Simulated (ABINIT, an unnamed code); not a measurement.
# KMgF3 (Pm-3m): Bethe-Salpeter spectra with ABINIT, part 2 of 3

Wanted: excitons and ε₂ of KMgF3 (Pm-3m), with cost.

ABINIT 10.8.3.22 (patched build) and the unnamed code; PBE and many-body steps on it, plane waves. Known limits of the many-body steps: not at the basis limit; coarse k mesh; bindings not settled in the k mesh.

So far. Step 5 (Excitons): The lowest state lies at 9.123 eV, 2.515 eV under the direct gap. Step 6 (Triplet (no exchange term)): The lowest triplet lies at 9.100 eV; without spin-orbit coupling triplets are dark, so no spectrum is read.

**7. Beyond Tamm-Dancoff**

Level of this step: Bethe-Salpeter equation on PBE with a scissors shift, plane waves, norm-conserving pseudopotentials (ABINIT).

The input, run.abi:

```
acell 3*1.0 Angstrom
rprim 
  3.985900000000 0.000000000000 0.000000000000
  0.000000000000 3.985900000000 0.000000000000
  0.000000000000 0.000000000000 3.985900000000
ntypat 3
znucl 19 12 9
natom 5
typat 1 2 3 3 3
xred 
  0.500000000000 0.500000000000 0.500000000000
  0.000000000000 0.000000000000 0.000000000000
  0.500000000000 0.000000000000 0.000000000000
  0.000000000000 0.500000000000 0.000000000000
  0.000000000000 0.000000000000 0.500000000000
pp_dirpath "pseudos"
pseudos "K.upf, Mg.upf, F.upf"
ecut 38
ngkpt 2 2 2
nshiftk 1
shiftk 0 0 0
kptopt 1
chksymbreak 0
istwfk *1
occopt 1
irdwfk 1
optdriver 99
bs_calctype 1
mbpt_sciss 3.959 eV
bs_loband 12
nband 23
bs_exchange_term 1
bs_coulomb_term 11
bs_coupling 1
bs_algorithm 1
bs_freq_mesh 0 16 0.1 eV
zcut 0.15 eV
ecuteps 3.6
ecutwfn 19
inclvkb 2
irdscr 1
indata_prefix "in"
outdata_prefix "out"
tmpdata_prefix "tmp"
```

The run is started by

```sh
> abinit run.abi > log
```

Numbers of over 12 decimals in the logs are rounded to 6 here.

Output:

```text
.Version 10.8.3.22 of ABINIT. v10.8.2 released Aug 2026.

 Symmetries : space group Pm -3 m (#221); Bravais cP (primitive cubic)
[... echo of the input left out ...]
== DATASET  1 ==================================================================
-   mpi_nproc: 1, omp_nthreads: -1 (-1 if OMP is not activated)

--- !DatasetInfo
iteration_state: {dtset: 1, }
dimensions: {natom: 5, nkpt: 4, mband: 23, nsppol: 1, nspinor: 1, nspden: 1, mpw: 1743, }
cutoff_energies: {ecut:  19.0, pawecutdg:  -1.0, }
electrons: {nelect:   4.00000000E+01, charge:   0.00000000E+00, occopt:   1.00000000E+00, tsmear:   1.00000000E-02, }

 Exciton: Calculation of dielectric properties by solving the Bethe-Salpeter equation
 in frequency domain and reciprocal space on a transitions basis set.
 Based on a program developed by L. Reining, V. Olevano, F. Sottile,
 S. Albrecht, and G. Onida. Incorporated in ABINIT by M. Giantomassi.

.Using double precision arithmetic ; gwpc =  8

[... cell and pseudopotentials left out ...]
--------------------------------------------------------------------------------

 ==== K-mesh for the wavefunctions ====
 Number of points in the irreducible wedge :     4
[... list of points left out ...]
 Together with 48 symmetry operations and time-reversal symmetry
 yields     8 points in the full Brillouin Zone.

 ==== Q-mesh for the screening function ====
 Number of points in the irreducible wedge :     4
[... list of points left out ...]
 Together with 48 symmetry operations and time-reversal symmetry
 yields     8 points in the full Brillouin Zone.

 vcoul_init : cutoff-mode = AUXILIARY_FUNCTION
 q-points for optical limit:   1
     1)      0.000010    0.000020    0.000030
 setmesh: FFT mesh size selected  =    24x   24x   24
[...]
q = (  0.000000  0.000000  1.198796) [r.l.u.]
 q = (  1.198796  0.000000  0.000000) [r.l.u.]
 q = (  0.000000  1.198796  0.000000) [r.l.u.]
 q = (  0.000000  0.000000  1.198796) [r.l.u.]
 Number of electrons calculated from density =   39.9158; Expected =   40.0000
 average of density, n =  0.093405
 r_s =    1.3672
 omega_plasma =   29.4809 [eV]

. Writing resonant excitonic Hamiltonian on file out_BSR; file size=   0.00 [Gb].
. Writing coupling excitonic Hamiltonian on file out_BSC; file size=   0.00 [Gb].
. Direct diagonalization of the full excitonic Hamiltonian, Matrix size= 432
. Using LAPACK sequential version to solve FHv = ev with H positive definite.
 First excitonic eigenvalue:    9.15 [eV].
 Last  excitonic eigenvalue:   17.56 [eV].

 GW  direct gap      11.64  0.00 [eV]
 EXC direct gap       9.15  0.00 [eV]
 EXC binding energy   2.49  0.00 [eV]

 Excitonic eigenvalues up to the GW energy gap [eV]
217 (  9.15  0.00)
218 (  9.15  0.00)
219 (  9.16  0.00)
[...]
224 ( 11.17  0.00)
225 ( 11.18  0.00)

 Macroscopic dielectric function:
 omega [eV] <KS_RPA_nlf>  <GW_RPA_nlf>  <BSE>
   0.0000   1.3829   0.0000   1.2755   0.0000   1.3679   0.0000
   0.1000   1.3829   0.0001   1.2755   0.0000   1.3680   0.0001
   0.2000   1.3830   0.0002   1.2755   0.0001   1.3681   0.0002
[...]
0.8000   1.3854   0.0010   1.2764   0.0003   1.3701   0.0008
   0.9000   1.3861   0.0011   1.2766   0.0004   1.3707   0.0009

 Writing KS-RPA macroscopic dielectric function without local fields to file: out_RPA_NLF_MDF
 Writing GW-RPA macroscopic dielectric function without local fields to file: out_GW_NLF_MDF
 Writing EXC Macroscopic dielectric function to file: out_EXC_MDF

== END DATASET(S) ==============================================================
================================================================================

 -outvars: echo values of variables after computation  --------
           etotal      0.0000000000E+00
            nband          23
             nkpt           4
          spgroup         221
 [... the other variables as echoed above ...]

 Calculation completed.
```

Numbers from this step:

| Quantity | Value |
| --- | --- |
| direct gap of the transition levels | 11.64 eV |
| transitions in the window | 216 |
| lowest state | 9.15 eV |
| binding of the lowest state below the direct gap | 2.489 eV |
| Coulomb term of one mesh cell | 2.568 eV |

The binding is 0.97 times the screened Coulomb term of one mesh cell (2.57 eV), so it is not shown settled.

The lowest state lies at 9.150 eV, 2.489 eV under the direct gap.

**8. RPA with local fields (no direct term)**

run.abi, as its differences from that of step 7:

```diff
@@ -30,8 +30,8 @@
 bs_loband 12
-nband 23
+nband 26
 bs_exchange_term 1
-bs_coulomb_term 11
-bs_coupling 1
-bs_algorithm 1
-bs_freq_mesh 0 16 0.1 eV
+bs_coulomb_term 0
+bs_coupling 0
+bs_algorithm 2
+bs_freq_mesh 0 18 0.1 eV
 zcut 0.15 eV
@@ -41,2 +41,4 @@
 irdscr 1
+bs_haydock_niter 300
+bs_haydock_tol -0.02 0
 indata_prefix "in"
```

The run is started by

```sh
> abinit run.abi > log
```

Output:

```text
.Version 10.8.3.22 of ABINIT. v10.8.2 released Aug 2026.

 Symmetries : space group Pm -3 m (#221); Bravais cP (primitive cubic)
[... echo of the input left out ...]
== DATASET  1 ==================================================================
-   mpi_nproc: 1, omp_nthreads: -1 (-1 if OMP is not activated)

--- !DatasetInfo
iteration_state: {dtset: 1, }
dimensions: {natom: 5, nkpt: 4, mband: 26, nsppol: 1, nspinor: 1, nspden: 1, mpw: 1743, }
cutoff_energies: {ecut:  19.0, pawecutdg:  -1.0, }
[...]
0.1000   1.5052   0.0001   1.3707   0.0001   1.3666   0.0000
   0.2000   1.5054   0.0003   1.3708   0.0001   1.3666   0.0001
[...]
0.8000   1.5081   0.0011   1.3718   0.0004   1.3676   0.0004
   0.9000   1.5089   0.0013   1.3721   0.0005   1.3679   0.0004

== END DATASET(S) ==============================================================
================================================================================

 -outvars: echo values of variables after computation  --------
           etotal      0.0000000000E+00
            nband          26
             nkpt           4
          spgroup         221
 [... the other variables as echoed above ...]

 Calculation completed.
```

Numbers from this step:

| Property | Result |
| --- | --- |
| direct gap of the transition levels | 11.64 eV |
| transitions in the window | 432 |

**9. Dielectric constant by perturbation theory**

This step: unnamed code; DFT, PBE, linear response to an electric field, plane waves, PAW.

The response to a uniform field gives ε∞, a yardstick for the screening that GW builds on its mesh.

The input, input.yaml:

```yaml
crystal:
  lattice:
    - [3.9859, 0.0, 0.0]
    - [0.0, 3.9859, 0.0]
    - [0.0, 0.0, 3.9859]
  atoms:
    - { symbol: K, position: [0.5, 0.5, 0.5] }
    - { symbol: Mg, position: [0.0, 0.0, 0.0] }
    - { symbol: F, position: [0.5, 0.0, 0.0] }
    - { symbol: F, position: [0.0, 0.5, 0.0] }
    - { symbol: F, position: [0.0, 0.0, 0.5] }
kpoints:
  mp_grid: { grid: [6, 6, 6] }
hamiltonian:
  xc: pbe
scf:
  occupations: { method: fixed }
dielectric: {}
```

The run is started by

```sh
> dft run input.yaml --threads 1 --pin off --max-ram 1382MiB --backend cpu --events-out ev --progress --plain --runs-dir out
```

Output:

```text
Engine: dft, aarch64-unknown-linux-gnu
Pseudopotentials: kind: paw
Pseudopotential: K, paw, valence charge 9, recommended cutoff 420 eV (normal), K.paw
Pseudopotential: Mg, paw, valence charge 10, recommended cutoff 420 eV (normal), Mg.paw
Pseudopotential: F, paw, valence charge 7, recommended cutoff 420 eV (normal), F.paw
Functional definition: PBE
  parameter kappa = 0.804
  parameter beta = 0.066725
[...]
2.00784   -0.00000    0.00000
        -0.00000    2.00784    0.00000
[...]
site 2:
[...]
site 3:
[...]
0.00000    0.00000   -0.96005
    site 4:
        -0.96005   -0.00000   -0.00000
         0.00000   -0.96005    0.00000
         0.00000    0.00000   -1.27542
  Z* charge neutrality: 1.040e-4 e pre-enforcement
  k-mesh period / interband length: 23.9 Å / 0.84 Å = 28.31 at k = (0.0000, 0.0000, 0.0000), direct gap 7.655 eV — 14 or more, which is no proof of convergence
[key lines of the parts left out:]
SCF converged after 8 iterations
Free energy (F): -5894.699661 eV
Fermi energy:    2.851177 eV
```

Elapsed: 18 s, on 1 thread; peak memory 0.45 GiB.

The field response gives a mean ε∞ of 2.09, which the model screening below takes as its input.

**10. Model screening**

This step: ABINIT 10.8.3.22 (patched build); Bethe-Salpeter equation on PBE with a scissors shift, plane waves, norm-conserving pseudopotentials.

run.abi, as its differences from that of step 8:

```diff
@@ -32,3 +32,3 @@
 bs_exchange_term 1
-bs_coulomb_term 0
+bs_coulomb_term 21
 bs_coupling 0
@@ -40,3 +40,4 @@
 inclvkb 2
-irdscr 1
+mdf_epsinf 2.09
+irdden 1
 bs_haydock_niter 300
```

The run is started by

```sh
> abinit run.abi > log
```

Output:

```text
.Version 10.8.3.22 of ABINIT. v10.8.2 released Aug 2026.

 Symmetries : space group Pm -3 m (#221); Bravais cP (primitive cubic)
[... echo of the input left out ...]
== DATASET  1 ==================================================================
-   mpi_nproc: 1, omp_nthreads: -1 (-1 if OMP is not activated)

--- !DatasetInfo
iteration_state: {dtset: 1, }
dimensions: {natom: 5, nkpt: 4, mband: 26, nsppol: 1, nspinor: 1, nspden: 1, mpw: 1743, }
cutoff_energies: {ecut:  19.0, pawecutdg:  -1.0, }
[...]
0.1000   1.5052   0.0001   1.3707   0.0001   1.4829   0.0001
   0.2000   1.5054   0.0003   1.3708   0.0001   1.4830   0.0002
[...]
0.8000   1.5081   0.0011   1.3718   0.0004   1.4853   0.0009
   0.9000   1.5089   0.0013   1.3721   0.0005   1.4860   0.0011

== END DATASET(S) ==============================================================
================================================================================

 -outvars: echo values of variables after computation  --------
           etotal      0.0000000000E+00
            nband          26
             nkpt           4
          spgroup         221
 [... the other variables as echoed above ...]

 Calculation completed.
```

This step gave:

* direct gap of the transition levels: 11.64 eV
* transitions in the window: 432
* Coulomb term of one mesh cell: 2.449 eV

**11. Empty states on the mesh, 4×4×4 mesh, 37 bands**

This step: DFT, PBE, plane waves, norm-conserving pseudopotentials.

run.abi, as its differences from that of step 10:

```diff
@@ -18,28 +18,15 @@
 ecut 38
-ngkpt 2 2 2
+ngkpt 4 4 4
 nshiftk 1
-shiftk 0 0 0
-kptopt 1
+shiftk 0.11 0.21 0.31
+kptopt 3
 chksymbreak 0
+iscf -2
+irdden 1
 istwfk *1
-occopt 1
-irdwfk 1
-optdriver 99
-bs_calctype 1
-mbpt_sciss 3.959 eV
-bs_loband 12
-nband 26
-bs_exchange_term 1
-bs_coulomb_term 21
-bs_coupling 0
-bs_algorithm 2
-bs_freq_mesh 0 18 0.1 eV
-zcut 0.15 eV
-ecuteps 3.6
-ecutwfn 19
-inclvkb 2
-mdf_epsinf 2.09
-irdden 1
-bs_haydock_niter 300
-bs_haydock_tol -0.02 0
+nband 37
+nbdbuf 4
+tolwfr 1e-09
+nstep 60
+prtvol 0
 indata_prefix "in"
```

The run is started by

```sh
> abinit run.abi > log
```

Output:

```text
.Version 10.8.3.22 of ABINIT. v10.8.2 released Aug 2026.

 Symmetries : space group Pm -3 m (#221); Bravais cP (primitive cubic)
[... echo of the input left out ...]
== DATASET  1 ==================================================================
-   mpi_nproc: 1, omp_nthreads: -1 (-1 if OMP is not activated)

--- !DatasetInfo
iteration_state: {dtset: 1, }
dimensions: {natom: 5, nkpt: 64, mband: 37, nsppol: 1, nspinor: 1, nspden: 1, mpw: 4806, }
cutoff_energies: {ecut:  38.0, pawecutdg:  -1.0, }
[...]
0.00796    0.01453    0.01775    0.01802    0.30680    0.40546    0.40580    0.48151
   0.48192    0.48272    0.54791    0.64767    0.65093    0.65560    0.72896    0.73864
   0.74067    0.81815    0.82261    0.94115    0.95166
 prteigrs : prtvol=0 or 1, do not print more k-points.

== END DATASET(S) ==============================================================
================================================================================

 -outvars: echo values of variables after computation  --------
            nband          37
             nkpt          64
          spgroup         221
 [... the other variables as echoed above ...]

 Calculation completed.
```

This step gave:

| Property | Result |
| --- | --- |
| gap | 7.538 eV |
| k of the valence top | -0.4725, -0.4475, -0.4225 |
| k of the conduction bottom | 0.0275, 0.0525, 0.0775 |
| least direct gap | 7.858 eV |
| k points computed | 64 |
| lowest point of the top converged band, above the valence top | 17.45 eV |

On this mesh the gap is 7.538 eV.

**12. Denser, shifted k mesh (4×4×4)**

This step: Bethe-Salpeter equation on PBE with a scissors shift, plane waves, norm-conserving pseudopotentials.

run.abi, as its differences from that of step 11:

```diff
@@ -23,10 +23,23 @@
 chksymbreak 0
-iscf -2
+istwfk *1
+occopt 1
+irdwfk 1
+optdriver 99
+bs_calctype 1
+mbpt_sciss 3.959 eV
+bs_loband 12
+nband 26
+bs_exchange_term 1
+bs_coulomb_term 21
+bs_coupling 0
+bs_algorithm 2
+bs_freq_mesh 0 18 0.1 eV
+zcut 0.15 eV
+ecuteps 3
+ecutwfn 19
+inclvkb 2
+mdf_epsinf 2.09
 irdden 1
-istwfk *1
-nband 37
-nbdbuf 4
-tolwfr 1e-09
-nstep 60
-prtvol 0
+bs_haydock_niter 300
+bs_haydock_tol -0.02 0
 indata_prefix "in"
```

The run is started by

```sh
> abinit run.abi > log
```

Output:

```text
.Version 10.8.3.22 of ABINIT. v10.8.2 released Aug 2026.

 Symmetries : space group Pm -3 m (#221); Bravais cP (primitive cubic)
[... echo of the input left out ...]
== DATASET  1 ==================================================================
-   mpi_nproc: 1, omp_nthreads: -1 (-1 if OMP is not activated)

--- !DatasetInfo
iteration_state: {dtset: 1, }
dimensions: {natom: 5, nkpt: 64, mband: 26, nsppol: 1, nspinor: 1, nspden: 1, mpw: 1717, }
cutoff_energies: {ecut:  19.0, pawecutdg:  -1.0, }
[...]
0.1000   1.4538   0.0001   1.3361   0.0000   1.4347   0.0001
   0.2000   1.4539   0.0002   1.3362   0.0001   1.4348   0.0002
[...]
0.8000   1.4562   0.0009   1.3371   0.0003   1.4368   0.0008
   0.9000   1.4568   0.0010   1.3373   0.0004   1.4374   0.0009

== END DATASET(S) ==============================================================
================================================================================

 -outvars: echo values of variables after computation  --------
           etotal      0.0000000000E+00
            nband          26
             nkpt          64
          spgroup         221
 [... the other variables as echoed above ...]

 Calculation completed.
```

Numbers from this step:

* direct gap of the transition levels: 11.82 eV
* transitions in the window: 3456
* Coulomb term of one mesh cell: 1.225 eV

**13. Empty states on the mesh, 4×4×4 mesh, 37 bands**

This step: DFT, PBE, plane waves, norm-conserving pseudopotentials.

run.abi, as its differences from that of step 12:

```diff
@@ -23,23 +23,10 @@
 chksymbreak 0
+iscf -2
+irdden 1
 istwfk *1
-occopt 1
-irdwfk 1
-optdriver 99
-bs_calctype 1
-mbpt_sciss 3.959 eV
-bs_loband 12
-nband 26
-bs_exchange_term 1
-bs_coulomb_term 21
-bs_coupling 0
-bs_algorithm 2
-bs_freq_mesh 0 18 0.1 eV
-zcut 0.15 eV
-ecuteps 3
-ecutwfn 19
-inclvkb 2
-mdf_epsinf 2.09
-irdden 1
-bs_haydock_niter 300
-bs_haydock_tol -0.02 0
+nband 37
+nbdbuf 4
+tolwfr 1e-09
+nstep 60
+prtvol 0
 indata_prefix "in"
```

The run is started by

```sh
> abinit run.abi > log
```

Output:

```text
.Version 10.8.3.22 of ABINIT. v10.8.2 released Aug 2026.

 Symmetries : space group Pm -3 m (#221); Bravais cP (primitive cubic)
[... echo of the input left out ...]
== DATASET  1 ==================================================================
-   mpi_nproc: 1, omp_nthreads: -1 (-1 if OMP is not activated)

--- !DatasetInfo
iteration_state: {dtset: 1, }
dimensions: {natom: 5, nkpt: 64, mband: 37, nsppol: 1, nspinor: 1, nspden: 1, mpw: 4806, }
cutoff_energies: {ecut:  38.0, pawecutdg:  -1.0, }
[...]
0.00796    0.01453    0.01775    0.01802    0.30680    0.40546    0.40580    0.48151
   0.48192    0.48272    0.54791    0.64767    0.65093    0.65560    0.72896    0.73864
   0.74067    0.81815    0.82261    0.94115    0.95166
 prteigrs : prtvol=0 or 1, do not print more k-points.

== END DATASET(S) ==============================================================
================================================================================

 -outvars: echo values of variables after computation  --------
            nband          37
             nkpt          64
          spgroup         221
 [... the other variables as echoed above ...]

 Calculation completed.
```

Numbers from this step:

- gap: 7.538 eV
- k of the valence top: -0.4725, -0.4475, -0.4225
- k of the conduction bottom: 0.0275, 0.0525, 0.0775
- least direct gap: 7.858 eV
- k points computed: 64
- lowest point of the top converged band, above the valence top: 17.45 eV

On this mesh the gap is 7.538 eV.

**14. Denser, shifted k mesh (4×4×4)**

This step: Bethe-Salpeter equation on PBE with a scissors shift, plane waves, norm-conserving pseudopotentials.

run.abi, as its differences from that of step 13:

```diff
@@ -23,10 +23,23 @@
 chksymbreak 0
-iscf -2
+istwfk *1
+occopt 1
+irdwfk 1
+optdriver 99
+bs_calctype 1
+mbpt_sciss 3.959 eV
+bs_loband 12
+nband 26
+bs_exchange_term 1
+bs_coulomb_term 21
+bs_coupling 0
+bs_algorithm 2
+bs_freq_mesh 0 18 0.1 eV
+zcut 0.15 eV
+ecuteps 3
+ecutwfn 19
+inclvkb 2
+mdf_epsinf 2.09
 irdden 1
-istwfk *1
-nband 37
-nbdbuf 4
-tolwfr 1e-09
-nstep 60
-prtvol 0
+bs_haydock_niter 300
+bs_haydock_tol -0.02 0
 indata_prefix "in"
```

The run is started by

```sh
> abinit run.abi > log
```

Output:

```text
.Version 10.8.3.22 of ABINIT. v10.8.2 released Aug 2026.

 Symmetries : space group Pm -3 m (#221); Bravais cP (primitive cubic)
[... echo of the input left out ...]
== DATASET  1 ==================================================================
-   mpi_nproc: 1, omp_nthreads: -1 (-1 if OMP is not activated)

--- !DatasetInfo
iteration_state: {dtset: 1, }
dimensions: {natom: 5, nkpt: 64, mband: 26, nsppol: 1, nspinor: 1, nspden: 1, mpw: 1717, }
cutoff_energies: {ecut:  19.0, pawecutdg:  -1.0, }
[...]
0.1000   1.4538   0.0001   1.3361   0.0000   1.4347   0.0001
   0.2000   1.4539   0.0002   1.3362   0.0001   1.4348   0.0002
[...]
0.8000   1.4562   0.0009   1.3371   0.0003   1.4368   0.0008
   0.9000   1.4568   0.0010   1.3373   0.0004   1.4374   0.0009

== END DATASET(S) ==============================================================
================================================================================

 -outvars: echo values of variables after computation  --------
           etotal      0.0000000000E+00
            nband          26
             nkpt          64
          spgroup         221
 [... the other variables as echoed above ...]

 Calculation completed.
```

This step gave:

```yaml
direct_gap_of_the_transition_levels: 11.82 eV
transitions_in_the_window: 3456
coulomb_term_of_one_mesh_cell: 1.225 eV
```

(Part 2 of 3 ends here.)

[Paths, hosts, dates, memory and timing lines, banners, echoed tables and standing remarks are left out of the program output.]

[Logs are printed without paths, hosts, clocks, repeated set-up lines and the standing remarks that a program may print on its own settings, such as how far it seeks lower states.]

[Runs of the session that timed out or met a known fault of the program may be left out.]

[Hosts, paths, dates, database ids (printed as entryN), source tags and the programs' standing remarks are cut or masked in the printed files.]

[G0W0 gaps are taken among the corrected bands and points alone; a level outside them can change the order at an edge.]

[Where the unnamed code stands beside ABINIT at settings called matched, ABINIT's density can come from a denser mesh and the files from another edition; pairs whose starting gaps differed by over 0.03 eV were left out, so agreement reads better than it is.]
